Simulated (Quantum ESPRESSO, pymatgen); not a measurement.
# CaF2 (fluorite): is the PBE cell converged?

A determination of CaF2 (fluorite) (doi:10.1107/S1600576714003379, 2014; from the Crystallography Open Database) has the symmetry Fm-3m by its coordinates and, in the standard setting, a = 5.4632 Å, at 298 K. The entry comes from a compilation or from a paper whose title names another subject. Of 3 other database entries left by a screen for date, conditions and known doubts (one for each paper, copies merged, outliers from papers on other subjects dropped), 3 agree within 0.3 % on the edges; their volumes differ by -0.1 to 0.0 %. The calculations give a static lattice, without the thermal and zero-point expansion that the measured cell holds, so a cell somewhat smaller than measured can be the better one. The base settings aren't converged: a higher cutoff moves the PBE volume by +0.6 %. Before PBE is judged against this, how far do numerical settings move its result?

Method: plane-wave DFT, scalar-relativistic, without spin-orbit coupling; levels PBE, program as each step says, in Quantum ESPRESSO 7.5.

Most raw output is cut from this account.

## 1. Starting point

The structure is cubic, space group Fm-3m (No. 225). The conventional cell has a = 5.463 Å, b = 5.463 Å, c = 5.463 Å, α = 90.00°, β = 90.00°, γ = 90.00°. Nearest to Ca lie 8 F at 2.37 Å. Nearest to F lie 4 Ca at 2.37 Å. Farther neighbours and most contacts between anions are not listed.

## 2. PBE, the base run (Quantum ESPRESSO, GBRV 1.5 ultrasoft)

PBE is the base level; it sets the cell against which the other runs are read. The cutoff is 544 eV.

pw.in reads:

```
&control
  calculation = 'vc-relax'
  pseudo_dir = './'
  outdir = './tmp'
  disk_io = 'none'
  tstress = .true.
  tprnfor = .true.
  forc_conv_thr = 3.89e-04
  etot_conv_thr = 1.0e-4
  nstep = 60
/
&system
  ibrav = 0
  nat = 3
  ntyp = 2
  ecutwfc = 40
  ecutrho = 240
  occupations = 'smearing'
  smearing = 'fd'
  degauss = 0.00367
/
&electrons
  conv_thr = 1.5e-08
  mixing_beta = 0.4
  electron_maxstep = 120
/
&ions
/
&cell
  press_conv_thr = 0.15
/
ATOMIC_SPECIES
  Ca 40.078 ca_pbe_v1.uspp.F.UPF
  F 18.998 f_pbe_v1.4.uspp.F.UPF
CELL_PARAMETERS angstrom
  0.00000000 2.73160450 2.73160450
  2.73160450 0.00000000 2.73160450
  2.73160450 2.73160450 0.00000000
ATOMIC_POSITIONS crystal
  Ca 0.00000000 0.00000000 0.00000000
  F 0.25000000 0.25000000 0.25000000
  F 0.75000000 0.75000000 0.75000000
K_POINTS automatic
  8 8 8 0 0 0
```

Launch:

```console
> OMP_NUM_THREADS=1 mpirun -n 4 pw.x -nk 4 -in pw.in > pw.x.log
```

Run time: 12 s. Hardware: 4 MPI ranks of Intel Xeon Platinum 8488C (Sapphire Rapids), shared host; peak memory 0.32 GiB; 44 s of CPU time.

Step by step:

```
step  energy less that of the first step (eV)  largest force (eV/Å)  volume (Å³)
   1                                   0.0000                0.0000        40.76
   2                                  -0.0029                0.0000        41.12
   3                                  -0.0042                0.0000        41.52
   4                                  -0.0042                0.0000        41.56
   5                                  -0.0064                0.0000        41.56
```

```
conventional cell, symmetrised  before  after  change
                         a (Å)   5.463  5.498  +0.6 %
                         b (Å)   5.463  5.498  +0.6 %
                         c (Å)   5.463  5.498  +0.6 %
              volume (Å³/atom)   13.59  13.85  +1.9 %
```

Final coordinates:

```
CELL_PARAMETERS angstrom
0.00000 2.74923 2.74923
2.74923 0.00000 2.74923
2.74923 2.74923 0.00000
ATOMIC_POSITIONS crystal
Ca 0.00000 0.00000 0.00000
F 0.25000 0.25000 0.25000
F 0.75000 0.75000 0.75000
```

Quantum ESPRESSO ends a cell relaxation with one calculation on a basis chosen anew, whose energy isn't comparable with those of the walk. The program keeps the symmetry of the start, so no distortion to lower symmetry was tested.

Conventional cell: a = 5.4985 Å (+0.65 %); volume 13.853 Å³ an atom.

PBE: volume error +1.9 %.

## 3. PBE, k-mesh 4×4×4

This run takes the base input with another k-mesh, to see whether the cell has converged in Brillouin-zone sampling.

pw.in, as its differences from that of step 2:

```diff
@@ -43,2 +43,2 @@
 K_POINTS automatic
-  8 8 8 0 0 0
+  4 4 4 0 0 0
```

The job ended after 6 s (4 MPI ranks; peak memory 0.3 GiB; 23 s of CPU time).

Conventional cell: a = 5.4984 Å (+0.64 %); volume 13.852 Å³ an atom.

PBE, k-mesh 4×4×4: volume error +1.9 %, against +1.9 % for PBE; the edges move by 0.00 % at most.

## 4. PBE, cutoff 735 eV

This run takes the base input with another plane-wave cutoff, for wavefunctions and density alike. Stress converges more slowly with the basis than energy does, so cells feel a low cutoff first.

pw.in, as its differences from that of step 3:

```diff
@@ -15,4 +15,4 @@
   ntyp = 2
-  ecutwfc = 40
-  ecutrho = 240
+  ecutwfc = 54
+  ecutrho = 324
   occupations = 'smearing'
@@ -43,2 +43,2 @@
 K_POINTS automatic
-  4 4 4 0 0 0
+  8 8 8 0 0 0
```

It took 17 s on 4 MPI ranks; peak memory 0.38 GiB.

Conventional cell: a = 5.5091 Å (+0.84 %); volume 13.934 Å³ an atom.

PBE, cutoff 735 eV: volume error +2.5 %, against +1.9 % for PBE; the edges move by 0.19 % at most.

## 5. PBE, k-mesh 6×6×6

pw.in, as its differences from that of step 4:

```diff
@@ -15,4 +15,4 @@
   ntyp = 2
-  ecutwfc = 54
-  ecutrho = 324
+  ecutwfc = 40
+  ecutrho = 240
   occupations = 'smearing'
@@ -43,2 +43,2 @@
 K_POINTS automatic
-  8 8 8 0 0 0
+  6 6 6 0 0 0
```

It took 7.6 s on 4 MPI ranks; peak memory 0.31 GiB.

Conventional cell: a = 5.4984 Å (+0.64 %); volume 13.852 Å³ an atom.

PBE, k-mesh 6×6×6: volume error +1.9 %, against +1.9 % for PBE; the edges move by 0.00 % at most.

## 6. PBE, k-mesh 10×10×10

pw.in, as its differences from that of step 5:

```diff
@@ -43,2 +43,2 @@
 K_POINTS automatic
-  6 6 6 0 0 0
+  10 10 10 0 0 0
```

It took 15 s on 4 MPI ranks; peak memory 0.33 GiB; 57 s of CPU time.

Conventional cell: a = 5.4985 Å (+0.65 %); volume 13.853 Å³ an atom.

PBE, k-mesh 10×10×10: volume error +2.0 %, against +1.9 % for PBE; the edges move by 0.00 % at most.

## 7. PBE (QE, PseudoDojo)

Quantum ESPRESSO runs PBE again with another set of potentials, PseudoDojo 0.4.1 norm-conserving, and a cutoff of 1143 eV that wasn't tested.

pw.in, as its differences from that of step 6:

```diff
@@ -15,4 +15,4 @@
   ntyp = 2
-  ecutwfc = 40
-  ecutrho = 240
+  ecutwfc = 84
+  ecutrho = 336
   occupations = 'smearing'
@@ -32,4 +32,4 @@
 ATOMIC_SPECIES
-  Ca 40.078 ca_pbe_v1.uspp.F.UPF
-  F 18.998 f_pbe_v1.4.uspp.F.UPF
+  Ca 40.078 Ca.upf
+  F 18.998 F.upf
 CELL_PARAMETERS angstrom
@@ -43,2 +43,2 @@
 K_POINTS automatic
-  10 10 10 0 0 0
+  8 8 8 0 0 0
```

Elapsed: 31 s, on 4 MPI ranks; peak memory 0.31 GiB; 2 min of CPU time.

Conventional cell: a = 5.5035 Å (+0.74 %); volume 13.891 Å³ an atom.

PBE (QE, PseudoDojo): volume error +2.2 %, against +1.9 % for PBE; the edges move by 0.09 % at most.

## 8. PBE, cutoff 160 eV

The next run changes the settings shown in the input.

pw.in, as its differences from that of step 7:

```diff
@@ -9,3 +9,3 @@
   etot_conv_thr = 1.0e-4
-  nstep = 60
+  nstep = 30
 /
@@ -15,4 +15,4 @@
   ntyp = 2
-  ecutwfc = 84
-  ecutrho = 336
+  ecutwfc = 11.8
+  ecutrho = 70.8
   occupations = 'smearing'
@@ -32,4 +32,4 @@
 ATOMIC_SPECIES
-  Ca 40.078 Ca.upf
-  F 18.998 F.upf
+  Ca 40.078 ca_pbe_v1.uspp.F.UPF
+  F 18.998 f_pbe_v1.4.uspp.F.UPF
 CELL_PARAMETERS angstrom
```

Wall time 3.1 s (4 MPI ranks); peak memory 0.22 GiB; 11 s of CPU time.

The run finished. A setting was moved off its sound value on purpose, so it serves as a test and not as the result.

The fault put into the input: cutoff far too low (ecut = 160).

Cell at the end: a = 4.286 Å, against 5.498 Å for PBE. The last line of defence is the pressure on a fresh basis, -1103 GPa where zero was asked.

An incomplete basis adds a spurious (Pulay) stress, which drives the cell away from its true size. The cure is the recommended cutoff or more.

## 9. All runs together

```
                 run  Δa (%)  ΔV (%)  wall time
                 PBE   +0.65    +1.9       12 s
   PBE, k-mesh 4×4×4   +0.64    +1.9        6 s
  PBE, cutoff 735 eV   +0.84    +2.5       17 s
   PBE, k-mesh 6×6×6   +0.64    +1.9      7.6 s
PBE, k-mesh 10×10×10   +0.65    +2.0       15 s
PBE (QE, PseudoDojo)   +0.74    +2.2       31 s
```

Quantum ESPRESSO times are on 4 MPI ranks of Intel Xeon Platinum 8488C (Sapphire Rapids), shared host.

## 10. Results

| Item | Value |
| --- | --- |
| measured volume | 13.588 Å³ an atom |
| PBE, base settings | 13.853 Å³ an atom (+1.9 %) |
| range over the runs of the table | +1.9 to +2.5 % |

Among the runs of the table, settings and potentials move the PBE volume by 0.6 points at most (PBE, cutoff 735 eV) and single edges by 0.19 %, against a volume error of +1.9 % in the base run. A denser mesh and a higher cutoff move no edge by more than 0.20 %, so the base run isn't converged beyond that, and a plateau wasn't shown. The change in volume isn't small beside the error itself, so the nearness to experiment shouldn't be read finely. With other potentials the volume differs by +0.3 points (PBE (QE, PseudoDojo)); against the run at the higher cutoff the differences are -0.3 points. Thermal and zero-point motion add to the measured volume, from a few tenths of a percent in stiff or open networks to a few percent in soft salts, soft metals and crystals of the lightest elements. A static lattice lacks it, so the fair target lies below the measured volume, by an amount that wasn't calculated. The series held 9 more runs that this account leaves out, of which 1 used unsound settings on purpose. Their results may lie outside the ranges given here.

[Logs are printed without paths, hosts, clocks, repeated set-up lines and the standing remarks that a program may print on its own settings, such as how far it seeks lower states.]

[Hosts, paths, dates, database ids (printed as entryN), source tags and the programs' standing remarks are cut or masked in the printed files.]

[Quantum ESPRESSO's closing line is left out.]
